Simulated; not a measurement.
**Ga_N in GaN (F-43m), charge −1**

Wanted: the geometry of Ga_N at charge −1 in GaN (F-43m), and the states that it brings. We take a cell of 54 host atoms with 1 N taken out and 1 Ga put in.

Calculated with an electronic-structure code; plane-wave PAW DFT, r2SCAN; relaxation and single points of a defect supercell at fixed charge in a uniform background.

### 1. The starting structure

The cell holds 54 atoms: 28 Ga and 26 N. Its edges and angles: a = 9.542 Å, b = 9.542 Å, c = 9.542 Å, α = 60.0°, β = 60.0°, γ = 60.0°. It derives from GaN (space group F-43m). Nearest the centre at fractional (0.417, 0.417, 0.417): Ga28 at 0.00 Å, Ga29 at 1.95 Å, Ga45 at 1.95 Å, Ga33 at 1.95 Å, Ga27 at 1.95 Å, N46 at 3.18 Å, N34 at 3.18 Å, N16 at 3.18 Å. The cell carries charge −1.

As a file:

```xyz
54
Lattice="0.0000 6.7473 6.7473 6.7473 0.0000 6.7473 6.7473 6.7473 0.0000" Properties=species:S:1:pos:R:3 pbc="T T T"
Ga    0.0000    0.0000    0.0000
N     1.1245    1.1245    1.1245
Ga    2.2491    2.2491    0.0000
N     3.3736    3.3736    1.1245
Ga    4.4982    4.4982    0.0000
N     5.6227    5.6227    1.1245
Ga    2.2491    0.0000    2.2491
N     3.3736    1.1245    3.3736
Ga    4.4982    2.2491    2.2491
N     5.6227    3.3736    3.3736
Ga    6.7473    4.4982    2.2491
N     7.8718    5.6227    3.3736
Ga    4.4982    0.0000    4.4982
N     5.6227    1.1245    5.6227
Ga    6.7473    2.2491    4.4982
N     7.8718    3.3736    5.6227
Ga    8.9964    4.4982    4.4982
N    10.1209    5.6227    5.6227
Ga    0.0000    2.2491    2.2491
N     1.1245    3.3736    3.3736
Ga    2.2491    4.4982    2.2491
N     3.3736    5.6227    3.3736
Ga    4.4982    6.7473    2.2491
N     5.6227    7.8718    3.3736
Ga    2.2491    2.2491    4.4982
N     3.3736    3.3736    5.6227
Ga    4.4982    4.4982    4.4982
Ga    5.6227    5.6227    5.6227
Ga    6.7473    6.7473    4.4982
N     7.8718    7.8718    5.6227
Ga    4.4982    2.2491    6.7473
N     5.6227    3.3736    7.8718
Ga    6.7473    4.4982    6.7473
N     7.8718    5.6227    7.8718
Ga    8.9964    6.7473    6.7473
N    10.1209    7.8718    7.8718
Ga    0.0000    4.4982    4.4982
N     1.1245    5.6227    5.6227
Ga    2.2491    6.7473    4.4982
N     3.3736    7.8718    5.6227
Ga    4.4982    8.9964    4.4982
N     5.6227   10.1209    5.6227
Ga    2.2491    4.4982    6.7473
N     3.3736    5.6227    7.8718
Ga    4.4982    6.7473    6.7473
N     5.6227    7.8718    7.8718
Ga    6.7473    8.9964    6.7473
N     7.8718   10.1209    7.8718
Ga    4.4982    4.4982    8.9964
N     5.6227    5.6227   10.1209
Ga    6.7473    6.7473    8.9964
N     7.8718    7.8718   10.1209
Ga    8.9964    8.9964    8.9964
N    10.1209   10.1209   10.1209
```

Screening for the image-charge correction: ε∞ = 6.00, ε0 = 10.56, computed on the host (DFPT, PBEsol, on the r2SCAN cell), and a cell off the functional's own equilibrium shifts the ionic part.

The cell's shortest repeat is 9.5 Å.

The total moment is held at 1 μB.

### 2. Relaxing the atoms, r2SCAN

Random displacements of about 0.05 Å break the site symmetry at the start, so that the relaxation can reach a distorted minimum if there is one. Forces are taken on a 2×2×2 shifted mesh. The cell holds 1 electron more than the neutral one, with a uniform background that keeps it neutral on the whole. The electron count is odd, so at least one spin is unpaired; this run locks the moment at 1 μB.

Input file qm1_M1.relax/input.yaml:

```yaml
crystal:
  lattice:
    - [0.0, 2.24909694, 2.24909694]
    - [2.24909694, 0.0, 2.24909694]
    - [2.24909694, 2.24909694, 0.0]
  atoms:
    - { symbol: Ga, position: [0.0, 0.0, 0.0] }
    - { symbol: "N", position: [0.25, 0.25, 0.25] }
  supercell: [3, 3, 3]
  defects: [{ substitution: { at: 27, symbol: Ga } }]
total_charge: -1
basis:
  ecutwfc: 500
  xc_grid: 2
hamiltonian:
  xc: r2scan
  pseudopotentials: { kind: paw, paw: { folder: soft_1 } }
kpoints:
  mp_grid: { grid: [2, 2, 2], shift: [0.5, 0.5, 0.5] }
magnetization:
  spin_polarized: true
  initial_magnetization: 1
  spin_locking: { lock_magnetization: hard }
scf:
  occupations: { method: fixed }
  max_iter: 60
output:
  forces: true
  charged_corrections: { epsilon: 6.0, static_epsilon: 10.56 }
relax:
  f_tol: 0.02
  max_steps: 80
  random_displacement: { amplitude: 0.05, seed: 7264 }
checkpoint:
  write: "../qm1_M1.relax.run"
  compress: false
  write_wavefunctions: true
  write_every: 100000
```

Run with:

```bash
$ dft run input.yaml --threads 4 --pin off --max-ram 15073MiB --backend cpu --events-out ev --progress --plain --runs-dir out
```

Numbers of over 12 decimals in the logs are rounded to 6 here.

What it wrote:

```text
[... repeated set-up lines and file paths are left out, and long positions are rounded to six places ...]
Warning: This run holds its total moment fixed (magnetization.spin_locking.lock_magnetization: hard) and mixes its density by anderson or broyden (scf.mixing.algorithm, typed or taken by auto). [...]
Engine: dft, aarch64-unknown-linux-gnu
Pseudopotentials: kind: paw
Pseudopotential: Ga, paw, valence charge 13, recommended cutoff 500 eV (meta_gga), soft_1/Ga.paw
Pseudopotential: N, paw, valence charge 5, recommended cutoff 500 eV (meta_gga), soft_1/N.paw
Functional definition: r2SCAN
  parameter k0 = 0.174
  parameter k1 = 0.065
  parameter a1 = 4.9479
  exchange = r2scan_x(k0 = k0, k1 = k1, a1 = a1)
  correlation = r2scan_c
Crystal: 54 atoms, lattice volume = 614.353 Å³
Basis set: ecut = 500 eV, 15593 PW (Γ), exchange–correlation on 144×144×144 points (8 copies of the dense FFT grid, shifted against one another)
Bands: 302, of which v1, the nominal top of the filled ones, is band 248 counted from 1 (247 counted from 0)
Symmetry: 1 space group operations
k-points: 4 of 8 (time reversal used)
Non-local potential: Ga, projectors of the file, l = 0: 2, l = 1: 2, l = 2: 3, l = 3: 1
Non-local potential: N, projectors of the file, l = 0: 2, l = 1: 2, l = 2: 1
PAW form: soft (Blöchl's): semilocal exchange-correlation on the pseudo side does not see the compensation charge
PAW frozen core: Ga, regenerated for the run's functional (the file was generated under x = pbe(κ = 0.804, μ = 0.219515), c = pbe(β = 0.066725))
PAW frozen core: N, regenerated for the run's functional (the file was generated under x = pbe(κ = 0.804, μ = 0.219515), c = pbe(β = 0.066725))
PAW one-centre angular grid: Ga, 590 points (default); XC on 160 Gauss nodes
PAW one-centre angular grid: N, 302 points (default); XC on 160 Gauss nodes
Initial density: superposition of atomic densities (chi_scale 0.1, normalization cell, long waves kept (reshape's long-wave potential 0.41 eV rms))
Starting moments: Σ|m| = 1 μB on 54 of 54 sites
Initial wavefunctions: pseudopotential atomic-orbital guess
Functional: x = r2scan, c = r2scan; τ floored in thin density (d = 2e-4 eV/Å³)
SCF iter   1: F=—  HF=-116157.295032 eV  |F-HF|=—  |Δ(HF+E_count)|=         —  Δρ=5.28e-2 (↑5.24e-2 ↓5.28e-2)  dr2=7.25e1  dr2_τ=1.75e0  dr2_m=4.06e-2  M=1.000 μB ∫|m|=1.037 μB  β_m=1.20  ethr=3.10e-3  ⟨swp⟩=4.0  Hψ=6484  notcnv=0  defer=402
preconditioner: auto → Resta (q_TF=auto, 2.632 Å⁻¹)  ε∞=4.5  [insulator: Δε(μ)=0.070 eV  Ē_g=17.818 eV  n_scr=168 (ndim 8)  ℏωp=33.3 eV  f_vac=0.000  ε∞_Penn≈4.5]
spin=Collinear: Resta preconditioning applied to the charge; magnetization (m = ρ↑ − ρ↓) channel mixes plain (no charge-response kernel on spin).
SCF iter   2: F=—  HF=-116146.826330 eV  |F-HF|=—  |Δ(HF+E_count)|=    1.05e1  Δρ=3.47e-2 (↑3.47e-2 ↓3.42e-2)  dr2=2.94e1  dr2_τ=7.68e-2  dr2_m=4.20e-3  M=1.000 μB ∫|m|=1.196 μB  β_m=1.20  ethr=3.10e-3  ⟨swp⟩=2.0  Hψ=3494  notcnv=0  defer=402  κ⁻¹=1.0e0(r=1)
SCF iter   3: F=—  HF=-116143.987514 eV  |F-HF|=—  |Δ(HF+E_count)|=    2.84e0  Δρ=1.56e-2 (↑1.50e-2 ↓1.56e-2)  dr2=4.54e0  dr2_τ=2.18e-2  dr2_m=3.85e-3  M=1.000 μB ∫|m|=1.211 μB  β_m=1.20  ethr=3.10e-3  ⟨swp⟩=3.0  Hψ=5035  notcnv=0  defer=409  κ⁻¹=7.4e-2(r=2)
SCF iter   4: F=—  HF=-116143.780290 eV  |F-HF|=—  |Δ(HF+E_count)|=   2.07e-1  Δρ=8.46e-3 (↑8.46e-3 ↓8.30e-3)  dr2=1.16e0  dr2_τ=1.03e-2  dr2_m=1.38e-3  M=1.000 μB ∫|m|=1.144 μB  β_m=1.20  ethr=9.17e-4  ⟨swp⟩=2.0  Hψ=2688  notcnv=0  defer=416  κ⁻¹=1.4e-2(r=3)
SCF iter   5: F=—  HF=-116143.715816 eV  |F-HF|=—  |Δ(HF+E_count)|=   6.45e-2  Δρ=2.49e-3 (↑2.28e-3 ↓2.49e-3)  dr2=1.50e-1  dr2_τ=5.96e-4  dr2_m=1.68e-3  M=1.000 μB ∫|m|=1.112 μB  β_m=1.20  ethr=2.34e-4  ⟨swp⟩=3.0  Hψ=3822  notcnv=0  defer=420  κ⁻¹=6.1e-4(r=4)
SCF iter   6: F=—  HF=-116143.735734 eV  |F-HF|=—  |Δ(HF+E_count)|=   1.99e-2  Δρ=1.89e-3 (↑1.61e-3 ↓1.89e-3)  dr2=8.01e-2  dr2_τ=3.08e-4  dr2_m=5.21e-4  M=1.000 μB ∫|m|=1.116 μB  β_m=1.20  ethr=3.04e-5  ⟨swp⟩=2.5  Hψ=4428  notcnv=0  defer=420  κ⁻¹=4.0e-4(r=5)
SCF iter   7: F=—  HF=-116143.745208 eV  |F-HF|=—  |Δ(HF+E_count)|=   9.47e-3  Δρ=9.49e-4 (↑9.49e-4 ↓7.45e-4)  dr2=1.57e-2  dr2_τ=7.67e-5  dr2_m=6.88e-4  M=1.000 μB ∫|m|=1.127 μB  β_m=1.20  ethr=1.62e-5  ⟨swp⟩=3.0  Hψ=3836  notcnv=0  defer=420  κ⁻¹=2.0e-4(r=6)
SCF iter   8: F=—  HF=-116143.748698 eV  |F-HF|=—  |Δ(HF+E_count)|=   3.49e-3  Δρ=6.45e-4 (↑4.78e-4 ↓6.45e-4)  dr2=7.00e-3  dr2_τ=3.24e-5  dr2_m=2.71e-4  M=1.000 μB ∫|m|=1.110 μB  β_m=1.20  ethr=3.17e-6  ⟨swp⟩=2.5  Hψ=3911  notcnv=0  defer=420  κ⁻¹=6.2e-5(r=7)
SCF iter   9: F=—  HF=-116143.749499 eV  |F-HF|=—  |Δ(HF+E_count)|=   8.01e-4  Δρ=4.57e-4 (↑3.88e-4 ↓4.57e-4)  dr2=4.17e-3  dr2_τ=1.22e-5  dr2_m=7.34e-5  M=1.000 μB ∫|m|=1.110 μB  β_m=1.20  ethr=1.41e-6  ⟨swp⟩=2.0  Hψ=4153  notcnv=0  defer=420  κ⁻¹=2.2e-5(r=8)
SCF iter  10: F=—  HF=-116143.749610 eV  |F-HF|=—  |Δ(HF+E_count)|=   1.11e-4  Δρ=2.11e-4 (↑2.11e-4 ↓2.08e-4)  dr2=7.82e-4  dr2_τ=4.54e-6  dr2_m=4.11e-5  M=1.000 μB ∫|m|=1.112 μB  β_m=1.20  ethr=8.42e-7  ⟨swp⟩=2.0  Hψ=3842  notcnv=0  defer=420  κ⁻¹=1.3e-5(r=8)
SCF iter  11: F=—  HF=-116143.750036 eV  |F-HF|=—  |Δ(HF+E_count)|=   4.26e-4  Δρ=2.70e-4 (↑1.26e-4 ↓2.70e-4)  dr2=8.54e-4  dr2_τ=4.30e-6  dr2_m=8.15e-5  M=1.000 μB ∫|m|=1.112 μB  β_m=1.20  ethr=1.58e-7  ⟨swp⟩=2.0  Hψ=4030  notcnv=0  defer=420  κ⁻¹=4.0e-5(r=8)
SCF iter  12: F=—  HF=-116143.750122 eV  |F-HF|=—  |Δ(HF+E_count)|=   8.56e-5  Δρ=2.65e-4 (↑1.25e-4 ↓2.65e-4)  dr2=8.81e-4  dr2_τ=3.94e-6  dr2_m=7.18e-5  M=1.000 μB ∫|m|=1.111 μB  β_m=1.20  ethr=1.58e-7  ⟨swp⟩=2.0  Hψ=2673  notcnv=0  defer=420  κ⁻¹=6.1e-6(r=8)
SCF iter  13: F=—  HF=-116143.750062 eV  |F-HF|=—  |Δ(HF+E_count)|=   6.00e-5  Δρ=2.76e-4 (↑1.25e-4 ↓2.76e-4)  dr2=9.25e-4  dr2_τ=4.39e-6  dr2_m=8.18e-5  M=1.000 μB ∫|m|=1.111 μB  β_m=1.20  ethr=1.58e-7  ⟨swp⟩=2.0  Hψ=2673  notcnv=0  defer=420  κ⁻¹=1.2e-5(r=8)
SCF iter  14: F=—  HF=-116143.750313 eV  |F-HF|=—  |Δ(HF+E_count)|=   2.51e-4  Δρ=1.73e-4 (↑1.08e-4 ↓1.73e-4)  dr2=4.22e-4  dr2_τ=1.89e-6  dr2_m=2.62e-5  M=1.000 μB ∫|m|=1.111 μB  β_m=1.20  ethr=1.58e-7  ⟨swp⟩=2.5  Hψ=4230  notcnv=0  defer=420  κ⁻¹=7.8e-6(r=8)
SCF iter  15: F=—  HF=-116143.750407 eV  |F-HF|=—  |Δ(HF+E_count)|=   9.35e-5  Δρ=9.14e-5 (↑6.42e-5 ↓9.14e-5)  dr2=1.39e-4  dr2_τ=6.69e-7  dr2_m=4.87e-6  M=1.000 μB ∫|m|=1.111 μB  β_m=1.20  ethr=8.52e-8  ⟨swp⟩=2.5  Hψ=4252  notcnv=0  defer=420  κ⁻¹=3.8e-5(r=8)
[...]
SCF iter   3: F=—  HF=-116148.228708 eV  |F-HF|=—  |Δ(HF+E_count)|=   1.19e-7  Δρ=5.69e-5 (↑5.60e-5 ↓5.69e-5)  dr2=4.46e-5  dr2_τ=1.52e-7  dr2_m=2.65e-8  M=1.000 μB ∫|m|=1.127 μB  β_m=1.20  ethr=2.56e-8  ⟨swp⟩=2.0  Hψ=2974  notcnv=0  defer=395  κ⁻¹=1.5e-1(r=2)
SCF iter   4: F=—  HF=-116148.228686 eV  |F-HF|=—  |Δ(HF+E_count)|=   2.16e-5  Δρ=1.77e-5 (↑1.77e-5 ↓1.47e-5)  dr2=5.24e-6  dr2_τ=3.40e-8  dr2_m=2.30e-7  M=1.000 μB ∫|m|=1.127 μB  β_m=1.20  ethr=9.02e-9  ⟨swp⟩=2.0  Hψ=3166  notcnv=0  defer=395  κ⁻¹=1.2e-2(r=3)
SCF iter   5: F=—  HF=-116148.228688 eV  |F-HF|=—  |Δ(HF+E_count)|=   1.77e-6  Δρ=7.85e-6 (↑7.75e-6 ↓7.85e-6)  dr2=1.57e-6  dr2_τ=5.23e-9  dr2_m=1.06e-8  M=1.000 μB ∫|m|=1.127 μB  β_m=1.20  ethr=1.06e-9  ⟨swp⟩=2.4  Hψ=3579  notcnv=0  defer=395  κ⁻¹=2.0e-3(r=4)
SCF iter   6: F=—  HF=-116148.228688 eV  |F-HF|=—  |Δ(HF+E_count)|=   1.80e-7  Δρ=4.96e-6 (↑4.79e-6 ↓4.96e-6)  dr2=5.81e-7  dr2_τ=1.94e-9  dr2_m=7.24e-9  M=1.000 μB ∫|m|=1.127 μB  β_m=1.20  ethr=3.16e-10  ⟨swp⟩=2.0  Hψ=2673  notcnv=0  defer=395  κ⁻¹=1.2e-3(r=5)
SCF iter   7: F=—  HF=-116148.228688 eV  |F-HF|=—  |Δ(HF+E_count)|=   1.31e-7  Δρ=2.18e-6 (↑2.03e-6 ↓2.18e-6)  dr2=8.24e-8  dr2_τ=4.68e-10  dr2_m=3.18e-9  M=1.000 μB ∫|m|=1.127 μB  β_m=1.20  ethr=2.02e-11  ⟨swp⟩=2.0  Hψ=7780  notcnv=0  κ⁻¹=1.7e-4(r=6)
SCF iter   8: F=—  HF=-116148.228688 eV  |F-HF|=—  |Δ(HF+E_count)|=   1.59e-8  Δρ=1.46e-6 (↑1.09e-6 ↓1.46e-6)  dr2=3.10e-8  dr2_τ=1.24e-10  dr2_m=6.94e-10  M=1.000 μB ∫|m|=1.127 μB  β_m=1.20  ethr=1.66e-11  ⟨swp⟩=3.0  Hψ=5590  notcnv=0  κ⁻¹=6.6e-5(r=7)
SCF iter   9: F=-116148.228688 eV  HF=-116148.228688 eV  |F-HF|=2.04e-9  |Δ(HF+E_count)|=   6.29e-9  Δρ=6.27e-7 (↑6.27e-7 ↓6.03e-7)  dr2=7.87e-9  dr2_τ=3.22e-11  dr2_m=4.80e-11  M=1.000 μB ∫|m|=1.127 μB  ethr=6.26e-12  ⟨swp⟩=3.0  Hψ=5382  notcnv=0
SCF 12 converged in 9 iterations: F = -116148.228688 eV  dr2 = 7.87e-9
relax step  12: F+E_penalty+E_count = -116148.22868846 eV  Δ(F+E_penalty+E_count) = -1.026e-4 eV  max|allowed force component| = 8.252e-3 eV/Å  Δτ_max = 0.0034 Å  (9 SCF iters, accepted)
NSCF: frozen V_eff on 4 k-points
the band table was solved once a step of the walk had ended and its energy, with any forces and stress, was formed, with the checks that follow a solve (9318 applications of the Hamiltonian). They found nothing against the state; [...]
iter 1 solved again at ethr=1.59e-12 eV; its pass at ethr=3.10e-3 eV (dr2=7.87e-9 eV) is discarded
SCF iter   1: F=—  HF=-116148.228688 eV  |F-HF|=—  |Δ(HF+E_count)|=         —  Δρ=6.27e-7 (↑6.27e-7 ↓6.03e-7)  dr2=7.85e-9  dr2_τ=3.23e-11  dr2_m=4.81e-11  M=1.000 μB ∫|m|=1.127 μB  β_m=1.20  ethr=1.59e-12  ⟨swp⟩=2.0  Hψ=8529  notcnv=0
SCF iter   2: F=-116148.228688 eV  HF=-116148.228688 eV  |F-HF|=2.01e-9  |Δ(HF+E_count)|=   1.89e-9  Δρ=4.37e-7 (↑4.37e-7 ↓4.24e-7)  dr2=3.88e-9  dr2_τ=1.65e-11  dr2_m=1.23e-11  M=1.000 μB ∫|m|=1.127 μB  ethr=1.59e-12  ⟨swp⟩=2.0  Hψ=4428  notcnv=0
SCF 13 converged in 2 iterations: F = -116148.228688 eV  dr2 = 3.88e-9
NSCF: frozen V_eff on 4 k-points
the band table was solved once a step of the walk had ended and its energy, with any forces and stress, was formed, with the checks that follow a solve (7116 applications of the Hamiltonian). They found nothing against the state; [...]
SCF converged after 2 iterations
Stability not checked: this state was not tested for a lower state beside it, because the mixer in use, unlike msr1, does not test its closes by its own steps (another_mixer; see scf.mixing.algorithm and scf.lower_state_search)
Magnetization: 1.0000 μB (248.0000 up, 247.0000 down)
Absolute magnetization: 1.1354 μB (∫|ρ↑−ρ↓|, with the PAW one-centre terms)
Spin contamination: 0.0051 ħ² per cell (⟨S²⟩ above its minimum at these occupations)
Per-site moments (μB) at R_I (Å): [(-1.1958599315692356e-5, 0.803324), (-0.000445481, 0.801797), (0.00128364, 0.779565), [... 51 left out ...]
Free energy (F): -116148.228688 eV
Harris-Foulkes:  -116148.228688 eV  (|F-HF|=2.01e-9)
Internal energy: -116148.228688 eV  (E = F + TS)
E sigma→0 (E₀):  -116148.228688 eV
Fermi energy:    11.975021 (↑ 11.670845, ↓ 11.975021) eV
--- Per-component energies (eV) ---
  E_band       = -327.246181
  E_kinetic    = 6519.441710
  E_local      = -39037.224247  (includes V_loc(G=0)·N_el)
  E_nonlocal   = -1565.641581
  E_hartree    = 24956.476743
  E_xc         = -3151.151486
  E_vxc        = -3790.203033  (∫ρ·V_xc dr)
  E_paw        = -59676.123639  (= ΣΔE_a)
  E_vpaw       = -12573.361436  (= ΣTr[D̂ρ^β])
  E_aug_tail   = 0.000622  (compensation charges beyond the density's cutoff)
  E_vtau       = 206.788305  (kinetic-family band-sum trace: ∫τ·v_τ [+ j·A + Jᵃ·Aᵃ] dr)
  E_ewald      = -44174.952297
  E_core_change = -19.054514  (= ΣΔE_core)
  E_smearing   = -0.000000  (= −TS)
  E_closure    = -0.000000  (closes the sum)
  E_deformation_potential = -18.400016  (in the stress; not in F)
  Σ components = -116148.228688   (vs F -116148.228688, Δ=0.00e0)
--- Forces (eV/Å), atoms counted from 1 ---
  atom   1  Ga     0.00101202     0.00096908    -0.00017147
  atom   2  N     -0.00051111    -0.00096179     0.00078595
  [... 9 atoms left out ...]
  atom  12  N      0.00145852     0.00052637    -0.00091259
  [... 3 atoms left out ...]
  atom  16  N      0.00233037    -0.00239971    -0.00159488
  [... 10 atoms left out ...]
  atom  27  Ga     0.00192437     0.00686759     0.00123927
  atom  28  Ga     0.00136431    -0.00600930    -0.00215659
  atom  29  Ga    -0.00039045     0.00066583    -0.00035775
  atom  30  N     -0.00166160    -0.00079316     0.00015404
  [... 2 atoms left out ...]
  atom  33  Ga    -0.00322734     0.00622469     0.00467646
  atom  34  N      0.00100429    -0.00024423     0.00087928
  [... 10 atoms left out ...]
  atom  45  Ga    -0.00068957     0.00159573     0.00824562
  atom  46  N     -0.00140406    -0.00176290    -0.00246836
  [... 8 atoms left out ...]
  max |Σ_I F_I| component: 8.16e-4 eV/Å
--- Charged-cell corrections in eV (Makov–Payne, q = -1.000 e, ε = 10.560) ---
  F (periodic)     = -116148.228688  (uncorrected; the corrections below are reported, never added to it)
  E_corr1          = +0.231646  (monopole, q²α_M/2εL)
  F Makov-Payne    = -116147.997043  (F + E_corr1; no measured alignment; for a localised charge, not one spread in a band: unchecked)
  no potential alignment in this run, which stands beside a crystal: run the host's input off dft write-host-input, and read the two finished runs by dft place-levels (neither reads a slab, a wire or a sheet, whose cell leaves a vacuum)
--- Band table (eV; the first three rows and the last of 8) ---
  k-point 0 ↑: bands = ["-7.1690", "-6.6929", "-6.5172", "-6.5040", [... 294 left out ...] "19.3319", "19.4605", "19.7594", "20.2208"]
  k-point 1 ↑: bands = ["-6.9913", "-6.8212", "-6.6671", "-6.5842", [... 294 left out ...] "19.0538", "19.2629", "19.4040", "19.5662"]
  [... further k-points left out ...]
--- Relaxed structure (12 steps of the walk, 11 accepted, 0 SCFs on fresh bases) ---
  F+E_penalty+E_count = -116148.22868846 eV   max|allowed force component| = 8.252e-3 eV/Å
  atoms:
    - { symbol: Ga, position: [-0.000138, -9.172396409466875e-5, -0.000226] }
    - { symbol: N, position: [0.084100, 0.082873, 0.082791] }
    [... 9 atoms left out ...]
    - { symbol: N, position: [0.074346, 0.418206, 0.756615] }
    [... 3 atoms left out ...]
    - { symbol: N, position: [0.074146, 0.756752, 0.418171] }
    [... 10 atoms left out ...]
    - { symbol: Ga, position: [0.323964, 0.323355, 0.322695] }
    - { symbol: Ga, position: [0.418336, 0.413835, 0.413795] }
    - { symbol: Ga, position: [0.322123, 0.330479, 0.694377] }
    - { symbol: N, position: [0.417969, 0.418502, 0.757247] }
    [... 2 atoms left out ...]
    - { symbol: Ga, position: [0.321739, 0.694546, 0.330289] }
    - { symbol: N, position: [0.417870, 0.757241, 0.418308] }
    [... 10 atoms left out ...]
    - { symbol: Ga, position: [0.695935, 0.323933, 0.324148] }
    - { symbol: N, position: [0.758720, 0.417123, 0.417034] }
    [... 8 atoms left out ...]
```

Run time: 32 min. Hardware: 4 threads of Arm Neoverse V1, shared host; peak memory 6.2 GiB; 2.1 h of CPU time.

The steps of the relaxation:

```csv
step,energy less that of the first step (eV),largest force component (eV/Å)
1,0.0000,6.3202
2,-3.8633,1.3404
3,-4.3233,0.6044
4,-4.4421,0.2894
5,-4.4617,0.2500
6,-4.4655,0.2432
7,-4.4550,0.1575
8,-4.4702,0.2151
9,-4.4773,0.0436
10,-4.4779,0.0276
11,-4.4782,0.0212
12,-4.4783,0.0083
```

Relaxation step 7 was tried and not accepted.

The atoms that moved most (Å, from the sites as typed, ahead of the random displacement):

```csv
atom,dx,dy,dz,length
Ga27,-0.140,-0.135,-0.131,0.235
Ga45,-0.126,0.136,0.133,0.228
Ga33,0.167,-0.099,0.109,0.222
Ga29,0.167,0.111,-0.096,0.222
N26,-0.069,-0.068,0.006,0.097
N22,-0.067,0.004,-0.066,0.094
N10,-0.001,-0.064,-0.064,0.091
N46,0.005,0.061,0.061,0.087
```

The largest force component ends at 0.0083 eV/Å, within the tolerance of 0.02 eV/Å. The energy fell by 4.48 eV, counted from the randomly displaced start.

Neighbours of Ga28 at the end:

```csv
atom,distance (Å)
Ga27,2.150
Ga45,2.163
Ga29,2.188
Ga33,2.189
N24,3.223
N32,3.223
N22,3.241
N44,3.242
N40,3.242
N26,3.244
N10,3.260
N12,3.277
N16,3.278
N46,3.279
N34,3.296
N30,3.298
```

(Part 1 of 2 ends here.)

[Logs are printed without paths, hosts, clocks, repeated set-up lines and the standing remarks that a program may print on its own settings, such as how far it seeks lower states.]

[Hosts, paths, dates, database ids (printed as entryN), source tags and the programs' standing remarks are cut or masked in the printed files.]

[A defect's name tells the site on which it was built; relaxed atoms can leave that site.]

[For some hosts the program warned that the k-mesh of the response run may be too coarse for force constants and the static dielectric constant; such warnings are not shown here.]
